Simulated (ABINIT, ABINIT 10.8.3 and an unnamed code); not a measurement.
**AgBr (Bromargyrite): one GW calculation in two programs**

Wanted: a cross-check of GW on AgBr (Bromargyrite) between programs and kinds of potentials.

Calculated with ABINIT 10.8.3 and the unnamed code; PBE and many-body steps on it, plane waves.

In doubt: one-shot GW on d or f shells is unsure (step 5), so the values of those runs are not to be relied on.

**1. The starting structure**

Symmetry: Fm-3m, No. 225, cubic system. The conventional cell has a = 5.774 Å, b = 5.774 Å, c = 5.774 Å, α = 90.00°, β = 90.00°, γ = 90.00°. Nearest to Ag lie 6 Br at 2.89 Å. Nearest to Br lie 6 Ag at 2.89 Å. Farther neighbours and most contacts between anions are not listed.

Coordinates:

```cif
data_structure
_symmetry_space_group_name_H-M 'Fm-3m'
_symmetry_Int_Tables_number 225
_cell_length_a 5.7745
_cell_length_b 5.7745
_cell_length_c 5.7745
_cell_angle_alpha 90.000
_cell_angle_beta 90.000
_cell_angle_gamma 90.000
_cell_volume 192.55
loop_
_atom_site_label
_atom_site_type_symbol
_atom_site_symmetry_multiplicity
_atom_site_Wyckoff_symbol
_atom_site_fract_x
_atom_site_fract_y
_atom_site_fract_z
_atom_site_occupancy
Ag1 Ag 4 a 0.00000 0.00000 0.00000 1
Br1 Br 4 b 0.50000 0.00000 0.00000 1
```

The cell and positions come from the Crystallography Open Database and are kept as given unless a step says otherwise.

**2. Empty states on the mesh, 6×6×6 mesh, 330 bands**

This step: ABINIT 10.8.3; DFT, PBE, plane waves, norm-conserving pseudopotentials.

The sums over transitions need many empty states on a uniform mesh; this step solves for them.

Input file run.abi:

```
acell 3*1.0 Angstrom
rprim 
  0.000000000000 2.887250000000 2.887250000000
  2.887250000000 0.000000000000 2.887250000000
  2.887250000000 2.887250000000 0.000000000000
ntypat 2
znucl 47 35
natom 2
typat 1 2
xred 
  0.000000000000 0.000000000000 0.000000000000
  0.500000000000 0.500000000000 0.500000000000
pp_dirpath "pseudos"
pseudos "Ag.upf, Br.upf"
ecut 37
ngkpt 6 6 6
nshiftk 1
shiftk 0 0 0
kptopt 1
chksymbreak 0
irdden 1
istwfk *1
nband 330
prtvol 0
optdriver 6
gwr_task "HDIAGO"
paral_kgb 0
occopt 1
indata_prefix "in"
outdata_prefix "out"
tmpdata_prefix "tmp"
```

The run is started by

```sh
$ OMP_NUM_THREADS=1 mpirun -n 8 abinit run.abi > log
```

Numbers of over 12 decimals in the logs are rounded to 6 here.

The program printed:

```text
.Version 10.8.3 of ABINIT. v10.8.2 released Aug 2026.

 Symmetries : space group Fm -3 m (#225); Bravais cF (face-center cubic)
[... echo of the input left out ...]
== DATASET  1 ==================================================================
-   mpi_nproc: 8, omp_nthreads: 1 (-1 if OMP is not activated)

--- !DatasetInfo
iteration_state: {dtset: 1, }
dimensions: {natom: 2, nkpt: 16, mband: 330, nsppol: 1, nspinor: 1, nspden: 1, mpw: 3515, }
cutoff_energies: {ecut:  37.0, pawecutdg:  -1.0, }
[...]
Indirect band gap semiconductor
 Fundamental gap:     0.676 (eV)
   VBM:     4.662 (eV) at k: [ 5.0000E-01,  0.0000E+00,  0.0000E+00]
   CBM:     5.338 (eV) at k: [ 0.0000E+00,  0.0000E+00,  0.0000E+00]
 Direct gap:         2.544 (eV) at k: [ 0.0000E+00,  0.0000E+00,  0.0000E+00]

== END DATASET(S) ==============================================================
================================================================================

 -outvars: echo values of variables after computation  --------
           etotal      0.0000000000E+00
            nband         330
             nkpt          16
          spgroup         225
 [... the other variables as echoed above ...]

 Calculation completed.
```

Hardware: 8 MPI ranks of Arm Neoverse V2, shared host.

This step gave:

```yaml
gap: 0.6764 eV
k_of_the_valence_top: 0.5, 0, 0
k_of_the_conduction_bottom: 0, 0, 0
least_direct_gap: 2.544 eV
k_points_computed: 16
lowest_point_of_the_top_converged_band_above_the_valence_top: 186.8742 eV
```

On this mesh the gap is 0.676 eV.

The density comes from a self-consistent run that is not shown.

**3. Screening, 6×6×6 mesh, 139 bands, screening to 176.9 eV**

The RPA dielectric matrix is built and inverted for each q.

This step: RPA screening on PBE, plane waves, norm-conserving pseudopotentials.

run.abi: that of step 2 with these lines changed.

```diff
@@ -20,10 +20,11 @@
 chksymbreak 0
-irdden 1
 istwfk *1
-nband 330
-prtvol 0
-optdriver 6
-gwr_task "HDIAGO"
-paral_kgb 0
 occopt 1
+irdwfk 1
+optdriver 3
+nband 139
+ecuteps 6.5
+inclvkb 2
+awtr 1
+symchi 1
 indata_prefix "in"
```

The program printed:

```text
.Version 10.8.3 of ABINIT. v10.8.2 released Aug 2026.

 Symmetries : space group Fm -3 m (#225); Bravais cF (face-center cubic)
[... echo of the input left out ...]
== DATASET  1 ==================================================================
-   mpi_nproc: 8, omp_nthreads: 1 (-1 if OMP is not activated)

--- !DatasetInfo
iteration_state: {dtset: 1, }
dimensions: {natom: 2, nkpt: 16, mband: 139, nsppol: 1, nspinor: 1, nspden: 1, mpw: 3515, }
cutoff_energies: {ecut:  37.0, pawecutdg:  -1.0, }
electrons: {nelect:   2.60000000E+01, charge:   0.00000000E+00, occopt:   1.00000000E+00, tsmear:   1.00000000E-02, }

 SCREENING: Calculation of the susceptibility and dielectric matrices

 Based on a program developped by R.W. Godby, V. Olevano, G. Onida, and L. Reining.
 Incorporated in ABINIT by V. Olevano, G.-M. Rignanese, and M. Torrent.
.Using double precision arithmetic ; gwpc =  8

[... cell and pseudopotentials left out ...]
--------------------------------------------------------------------------------

 ==== K-mesh for the wavefunctions ====
 Number of points in the irreducible wedge :    16
[... list of points left out ...]
 Together with 48 symmetry operations and time-reversal symmetry
 yields   216 points in the full Brillouin Zone.

 ==== Q-mesh for the screening function ====
 Number of points in the irreducible wedge :    16
[... list of points left out ...]
 Together with 48 symmetry operations and time-reversal symmetry
 yields   216 points in the full Brillouin Zone.

 setmesh: FFT mesh size selected  =    30x   30x   30
          total number of points  =        27000

 vcoul_init : cutoff-mode = AUXILIARY_FUNCTION
 q-points for optical limit:   1
     1)      0.000010    0.000020    0.000030

- screening: taking advantage of time-reversal symmetry
- Maximum band index for partially occupied states nbvw = 13
- Remaining bands to be divided among processors   nbcw = 126
- Number of bands treated by each node ~15

 Number of electrons calculated from density =   26.0000; Expected =   26.0000
 average of density, n =  0.080038
 r_s =    1.4395
 omega_plasma =   27.2899 [eV]

 calculating chi0 at frequencies [eV] :
  1    0.000000E+00    0.000000E+00
  2    0.000000E+00    2.728993E+01

--------------------------------------------------------------------------------
  q-point number  1        q = ( 0.000000, 0.000000, 0.000000) [r.l.u.]
--------------------------------------------------------------------------------
[... chi0 elements left out ...]
 For q-point:  0.000010 0.000020 0.000030
  dielectric constant =   5.9615
  dielectric constant without local fields =   6.4946

  Average fulfillment of the sum rule on Im[epsilon] for q-point    1 :     75.10  [%]
[... wings left out ...]
  q-point number  2        q = ( 0.166667, 0.000000, 0.000000) [r.l.u.]
--------------------------------------------------------------------------------
[... chi0 elements left out ...]
  Average fulfillment of the sum rule on Im[epsilon] for q-point    2 :     89.02  [%]

 [... 14 further q-points ...]
```

Numbers from this step:

```
ε∞ with local fields, on this mesh, along the program's q direction : 5.962
the same without local fields                                       : 6.495
plasma frequency                                                    : 27.29 eV
plane waves in the screening matrix                                 : 259
```

Local fields lower ε∞ by 8 %.

**4. ABINIT, norm-conserving, Godby-Needs plasmon pole**

The self-energy is evaluated for the states that the input lists, and the levels follow from it, in one-shot runs by the linearised quasiparticle equation.

This step: G0W0 on PBE, plane waves, norm-conserving pseudopotentials.

run.abi: that of step 3 with these lines changed.

```diff
@@ -23,8 +23,17 @@
 irdwfk 1
-optdriver 3
+optdriver 4
 nband 139
+gwcalctyp 0
+ecutsigx 37
+symsigma 1
+nkptgw 2
+kptgw 
+  0.5000000000 0.0000000000 0.0000000000
+  0.0000000000 0.0000000000 0.0000000000
+bdgw 
+  12 15
+  11 17
 ecuteps 6.5
-inclvkb 2
-awtr 1
-symchi 1
+irdscr 1
+ppmodel 1
 indata_prefix "in"
```

The program printed:

```text
.Version 10.8.3 of ABINIT. v10.8.2 released Aug 2026.

 Symmetries : space group Fm -3 m (#225); Bravais cF (face-center cubic)
[... echo of the input left out ...]
== DATASET  1 ==================================================================
-   mpi_nproc: 8, omp_nthreads: 1 (-1 if OMP is not activated)

--- !DatasetInfo
iteration_state: {dtset: 1, }
dimensions: {natom: 2, nkpt: 16, mband: 139, nsppol: 1, nspinor: 1, nspden: 1, mpw: 3515, }
cutoff_energies: {ecut:  37.0, pawecutdg:  -1.0, }
electrons: {nelect:   2.60000000E+01, charge:   0.00000000E+00, occopt:   1.00000000E+00, tsmear:   1.00000000E-02, }

 SIGMA: Calculation of the GW corrections

 Based on a program developped by R.W. Godby, V. Olevano, G. Onida, and L. Reining.
 Incorporated in ABINIT by V. Olevano, G.-M. Rignanese, and M. Torrent.
.Using double precision arithmetic ; gwpc =  8

[... cell and pseudopotentials left out ...]
--------------------------------------------------------------------------------

 ==== K-mesh for the wavefunctions ====
 Number of points in the irreducible wedge :    16
[... list of points left out ...]
 Together with 48 symmetry operations and time-reversal symmetry
 yields   216 points in the full Brillouin Zone.

 ==== Q-mesh for screening function ====
 Number of points in the irreducible wedge :    16
[... list of points left out ...]
 Together with 48 symmetry operations and time-reversal symmetry
 yields   216 points in the full Brillouin Zone.

 vcoul_init : cutoff-mode = AUXILIARY_FUNCTION
 q-points for optical limit:   1
     1)      0.000010    0.000020    0.000030
 setmesh: FFT mesh size selected  =    45x   45x   45
          total number of points  =        91125

 Number of electrons calculated from density =   26.0000; Expected =   26.0000
 average of density, n =  0.080038
 r_s =    1.4395
 omega_plasma =   27.2899 [eV]

 === KS Band Gaps ===
  >>>> For spin  1
   Minimum direct gap =   2.5442 [eV], located at k-point      :   0.0000  0.0000  0.0000
   Fundamental gap    =   0.6764 [eV], Top of valence bands at :   0.5000  0.0000  0.0000
                                       Bottom of conduction at :   0.0000  0.0000  0.0000
 SIGMA fundamental parameters:
 PLASMON POLE MODEL  1
 number of plane-waves for SigmaX                 3479
 number of plane-waves for SigmaC and W            259
 number of plane-waves for wavefunctions          3479
 number of bands                                   139
 number of independent spin polarizations            1
 number of spinorial components                      1
 number of k-points in IBZ                          16
 number of q-points in IBZ                          16
 number of symmetry operations                      48
 number of k-points in BZ                          216
 number of q-points in BZ                          216
 number of frequencies for dSigma/dE                 9
 frequency step for dSigma/dE [eV]                0.25
 number of omega for Sigma on real axis              0
 max omega for Sigma on real axis  [eV]           0.00
 zcut for avoiding poles [eV]                     0.10

 EPSILON^-1 parameters (SCR file):
 dimension of the eps^-1 matrix on file            259
 dimension of the eps^-1 matrix used               259
 number of plane-waves for wavefunctions          3479
 number of bands                                   139
 number of q-points in IBZ                          16
 number of frequencies                               2
 number of real frequencies                          1
 number of imag frequencies                          1

 matrix elements of self-energy operator (all in [eV])

 Perturbative Calculation

--- !SelfEnergy_ee
iteration_state: {dtset: 1, }
kpoint     : [   0.500,    0.000,    0.000, ]
spin       : 1
KS_gap     :    3.789
QP_gap     :    4.620
Delta_QP_KS:    0.830
data: !SigmaeeData |
     Band     E0 <VxcDFT>   SigX SigC(E0)      Z dSigC/dE  Sig(E)    E-E0       E
       12   4.662 -19.753 -24.007   3.307   0.797  -0.255 -20.507  -0.755   3.907
       13   4.662 -19.753 -24.007   3.307   0.797  -0.255 -20.507  -0.755   3.907
       14   8.451  -8.739  -4.786  -3.862   0.833  -0.201  -8.663   0.075   8.527
       15  11.151 -13.265  -7.277  -5.105   0.796  -0.256 -12.562   0.703  11.854

--- !SelfEnergy_ee
iteration_state: {dtset: 1, }
kpoint     : [   0.000,    0.000,    0.000, ]
spin       : 1
KS_gap     :    2.544
QP_gap     :    3.714
Delta_QP_KS:    1.170
data: !SigmaeeData |
     Band     E0 <VxcDFT>   SigX SigC(E0)      Z dSigC/dE  Sig(E)    E-E0       E
       11   2.794 -13.184 -16.650   2.268   0.796  -0.256 -14.138  -0.954   1.840
       12   2.794 -13.184 -16.650   2.268   0.796  -0.256 -14.138  -0.954   1.840
       13   2.794 -13.184 -16.650   2.268   0.796  -0.256 -14.138  -0.954   1.840
       14   5.338 -10.527  -6.644  -3.621   0.827  -0.210 -10.310   0.216   5.555
       15  14.594 -11.302  -6.464  -4.345   0.819  -0.222 -10.899   0.403  14.997
       16  14.594 -11.302  -6.464  -4.345   0.819  -0.222 -10.899   0.403  14.997
       17  14.594 -11.302  -6.464  -4.345   0.819  -0.222 -10.899   0.403  14.997

== END DATASET(S) ==============================================================
================================================================================

 -outvars: echo values of variables after computation  --------
           etotal      0.0000000000E+00
            nband         139
             nkpt          16
          spgroup         225
 [... the other variables as echoed above ...]

 Calculation completed.
```

Numbers from this step:

```yaml
g0w0_gap_on_the_points_computed: 1.648 eV
starting_gap_on_the_mesh: 0.6764 eV
k_of_the_valence_top: 0.5, 0, 0
k_of_the_conduction_bottom: 0, 0, 0
z_at_the_valence_top: 0.797
z_at_the_conduction_bottom: 0.827
least_direct_g0w0_gap_on_the_computed_points: 3.715 eV
```

The gap on the mesh goes from 0.68 eV to 1.65 eV, a correction of +0.97 eV.

**5. The unnamed code, norm-conserving, Godby-Needs plasmon pole**

This step: unnamed code; G0W0 on PBE, plane waves, norm-conserving pseudopotentials.

G0W0 replaces the xc potential by the self-energy, built once from these orbitals. Only a window of levels is corrected, while the sums run over the empty bands that the input names.

Input file input.yaml:

```yaml
crystal:
  lattice:
    - [0.0, 2.88725, 2.88725]
    - [2.88725, 0.0, 2.88725]
    - [2.88725, 2.88725, 0.0]
  atoms:
    - { symbol: Ag, position: [0.0, 0.0, 0.0] }
    - { symbol: Br, position: [0.5, 0.5, 0.5] }
kpoints:
  mp_grid: { grid: [6, 6, 6] }
hamiltonian:
  xc: pbe
  pseudopotentials: { kind: nc, accuracy: standard }
scf:
  occupations: { method: fixed }
gw:
  n_empty_bands: 126
  ecut_chi: 176.87
  qp_bands: [v2, c2]
  qp_kpoints: [[0.5, 0.0, 0.0], [0.0, 0.0, 0.0]]
  screening: { model: godby_needs }
  pair_densities: pseudo
  plasmon_pole_fit_frequency: 27.2899
basis:
  ecutwfc: 1006.82
```

The run is started by

```sh
$ dft run input.yaml --threads 8 --pin off --max-ram 14745MiB --backend cpu --events-out ev --progress --plain --runs-dir out
```

The program printed:

```text
Warning: basis.ecutwfc = 1006.82 eV is below the records' recommended 1115.666836 eV, and the density's cutoff is lower with it unless basis.ecutrho_ratio is high enough to keep the records' density cutoff: compare with a run at a higher cutoff
Engine: dft, aarch64-unknown-linux-gnu
Pseudopotentials: kind: nc
Pseudopotential: Ag, nc, valence charge 19, recommended cutoff 1115.666836 eV (normal), Ag.nc.paw (PseudoDojo's, or run here from an input of PseudoDojo's; its table is named by hamiltonian.pseudopotentials.accuracy)
Pseudopotential: Br, nc, valence charge 7, recommended cutoff 625.861884 eV (normal), Br.nc.paw (PseudoDojo's, or run here from an input of PseudoDojo's; its table is named by hamiltonian.pseudopotentials.accuracy)
Functional definition: PBE
  parameter kappa = 0.804
  parameter beta = 0.066725
  exchange = pbe_x(kappa = kappa, mu = beta*pi^2/3)
  correlation = pbe_c(beta = beta)
Crystal: 2 atoms, lattice volume = 48.137 Å³
Basis set: ecut = 1006.82 eV, 3479 PW (Γ)
Bands: 17, of which v1, the nominal top of the filled ones, is band 13 counted from 1 (12 counted from 0)
Symmetry: 48 space group operations
Space group: Fm-3m (ITA 225), of the structure as read, at distance tolerance 3.6e-5 Å
k-points: 16 of 216
Non-local potential: Ag, projectors of the file, l = 0: 2, l = 1: 2, l = 2: 2
Non-local potential: Br, projectors of the file, l = 0: 2, l = 1: 2, l = 2: 2
Initial density: superposition of atomic densities (chi_scale 0.1, normalization cell, long waves kept (reshape's long-wave potential 0.00 eV rms))
Initial wavefunctions: pseudopotential atomic-orbital guess
Functional: x = pbe(κ = 0.804, μ = 0.219515), c = pbe(β = 0.066725)
SCF iter   1: F=—  HF=-4647.413187 eV  |F-HF|=—  |Δ(HF+E_count)|=         —  Δρ=4.82e-2  dr2=1.23e0  ethr=3.10e-3  ⟨swp⟩=4.9  Hψ=1160  notcnv=0  defer=29
preconditioner: auto → none  [insulator: Δε(μ)=0.756 eV  Ē_g=11.020 eV  n_scr=14 (ndim 8)  ℏωp=22.7 eV  f_vac=0.009  ε∞_Penn≈5.2]
SCF iter   2: F=—  HF=-4647.094996 eV  |F-HF|=—  |Δ(HF+E_count)|=   3.18e-1  Δρ=2.49e-2  dr2=2.59e-1  ethr=3.10e-3  ⟨swp⟩=3.4  Hψ=718  notcnv=0  defer=27
SCF iter   3: F=—  HF=-4647.017048 eV  |F-HF|=—  |Δ(HF+E_count)|=   7.79e-2  Δρ=4.02e-3  dr2=3.25e-3  ethr=9.97e-4  ⟨swp⟩=3.0  Hψ=550  notcnv=0  defer=29
SCF iter   4: F=—  HF=-4647.017729 eV  |F-HF|=—  |Δ(HF+E_count)|=   6.81e-4  Δρ=8.99e-4  dr2=1.86e-4  ethr=1.25e-5  ⟨swp⟩=2.1  Hψ=477  notcnv=0  defer=30
SCF iter   5: F=—  HF=-4647.017787 eV  |F-HF|=—  |Δ(HF+E_count)|=   5.80e-5  Δρ=1.83e-4  dr2=1.46e-5  ethr=7.17e-7  ⟨swp⟩=2.1  Hψ=481  notcnv=0  defer=30
SCF iter   6: F=—  HF=-4647.017789 eV  |F-HF|=—  |Δ(HF+E_count)|=   1.59e-6  Δρ=7.87e-5  dr2=2.98e-6  ethr=5.62e-8  ⟨swp⟩=2.1  Hψ=431  notcnv=0  defer=11
SCF iter   7: F=-4647.017788 eV  HF=-4647.017788 eV  |F-HF|=6.09e-8  |Δ(HF+E_count)|=   9.06e-7  Δρ=1.11e-5  dr2=7.41e-8  ethr=3.85e-10  ⟨swp⟩=5.0  Hψ=1232  notcnv=0
SCF 1 converged in 7 iterations: F = -4647.017788 eV  dr2 = 7.41e-8
NSCF: frozen V_eff on 16 k-points
G₀W₀ screening: q 1/16
[... further progress lines ...]
NSCF: frozen V_eff on 1 k-points
NSCF: frozen V_eff on 1 k-points
SCF converged after 7 iterations
Free energy (F): -4647.017788 eV
Harris-Foulkes:  -4647.017788 eV  (|F-HF|=6.09e-8)
Internal energy: -4647.017788 eV  (E = F + TS)
E sigma→0 (E₀):  -4647.017788 eV
Fermi energy:    7.945997 eV
--- Per-component energies (eV) ---
  E_band       = -366.865774
  E_kinetic    = 1569.808512
  E_local      = -4175.154351  (includes V_loc(G=0)·N_el)
  E_nonlocal   = 4.438403
  E_hartree    = 1430.931957
  E_xc         = -771.841050
  E_vxc        = -627.802504  (∫ρ·V_xc dr)
  E_ewald      = -2705.201259
  E_smearing   = -0.000000  (= −TS)
  E_closure    = 0.000000  (closes the sum)
  Σ components = -4647.017788   (vs F -4647.017788, Δ=0.00e0)
--- Band table (eV; the first three rows and the last of 16) ---
  k-point 0: bands = [... 9 lower, 5.2248, 6.0784, 6.0784, 6.0784, 8.6225, 17.8783, 17.8783, 17.8783]
  k-point 1: bands = [... 9 lower, 5.2949, 5.6804, 6.7573, 6.7573, 9.9146, 16.0144, 17.0962, 17.0962]
  k-point 2: bands = [... 9 lower, 5.4414, 5.7608, 7.5872, 7.5872, 11.4457, 14.5688, 15.4334, 15.4334]
  k-point 15: bands = [... 9 lower, 5.6204, 5.6334, 5.6984, 6.3638, 10.9651, 15.2349, 16.1203, 16.1907]
--- G₀W₀: ω_p = 27.2899 eV, 216 q-points, 126 empty bands' worth ---
  eigenvalues of the whole cell's RPA ε∞ on this k-mesh (on a slab, of 1 + 4πα/V) = 5.9304, 5.9304, 5.9304; static W/v taken at q = 0 is 0.168621
  GN-PPA: 3091742/14246961 pairs with Re ω̃² < 0 across q-mesh
  bands read: the sum over 139 bands ends inside a degenerate multiplet in 1 slot, whose members it reads at an even weight; the widest, k=0: bands 138 to 140 (counted from 1) at 2/3 each
    ik  band        ε_KS         Σx   Σc(E_QP)       V_xc       Z   E_QP_lin       E_QP  E_QP is
     0    12      6.0784   -16.6773     2.5393   -13.1840  0.7940     5.1187     5.1245  root
     0    13      6.0784   -16.6773     2.5393   -13.1840  0.7940     5.1187     5.1245  root
     0    14      8.6225    -6.6442    -3.6794   -10.5267  0.8258     8.8259     8.8256  root
     0    15     17.8783    -6.4668    -4.4397   -11.3016  0.8126    18.2745    18.2734  root
     3    12      7.9460   -24.0405     3.5096   -19.7520  0.7946     7.1634     7.1671  root
     3    13      7.9460   -24.0405     3.5096   -19.7520  0.7946     7.1634     7.1671  root
     3    14     11.7355    -4.7864    -3.8844    -8.7387  0.8314    11.8034    11.8033  root
     3    15     14.4350    -7.2772    -5.3101   -13.2650  0.8003    15.1231    15.1126  root
```

It took 18 s on 8 threads; peak memory 0.92 GiB; 2.2 min of CPU time.

Numbers from this step:

```
G0W0 gap on the points computed : 1.659 eV
starting gap on the mesh        : 0.6765 eV
Z at the valence top            : 0.7946
Z at the conduction bottom      : 0.8258
k of the valence top            : 0, 0, -0.5
k of the conduction bottom      : 0, 0, 0
gap by the linearised equation  : 1.662 eV
```

Against G0W0 in ABINIT (6×6×6 mesh, 139 bands, screening to 176.9 eV, Godby-Needs plasmon pole), the gap moves by +0.011 eV.

(Continued in part 2 of 2.)

[Paths, hosts, dates, memory and timing lines, banners, echoed tables and standing remarks are left out of the program output.]

[Logs are printed without paths, hosts, clocks, repeated set-up lines and the standing remarks that a program may print on its own settings, such as how far it seeks lower states.]

[Runs of the session that timed out or met a known fault of the program may be left out.]

[Hosts, paths, dates, database ids (printed as entryN), source tags and the programs' standing remarks are cut or masked in the printed files.]

[G0W0 gaps are taken among the corrected bands and points alone; a level outside them can change the order at an edge.]

[Where the unnamed code stands beside ABINIT at settings called matched, ABINIT's density can come from a denser mesh and the files from another edition; pairs whose starting gaps differed by over 0.03 eV were left out, so agreement reads better than it is.]
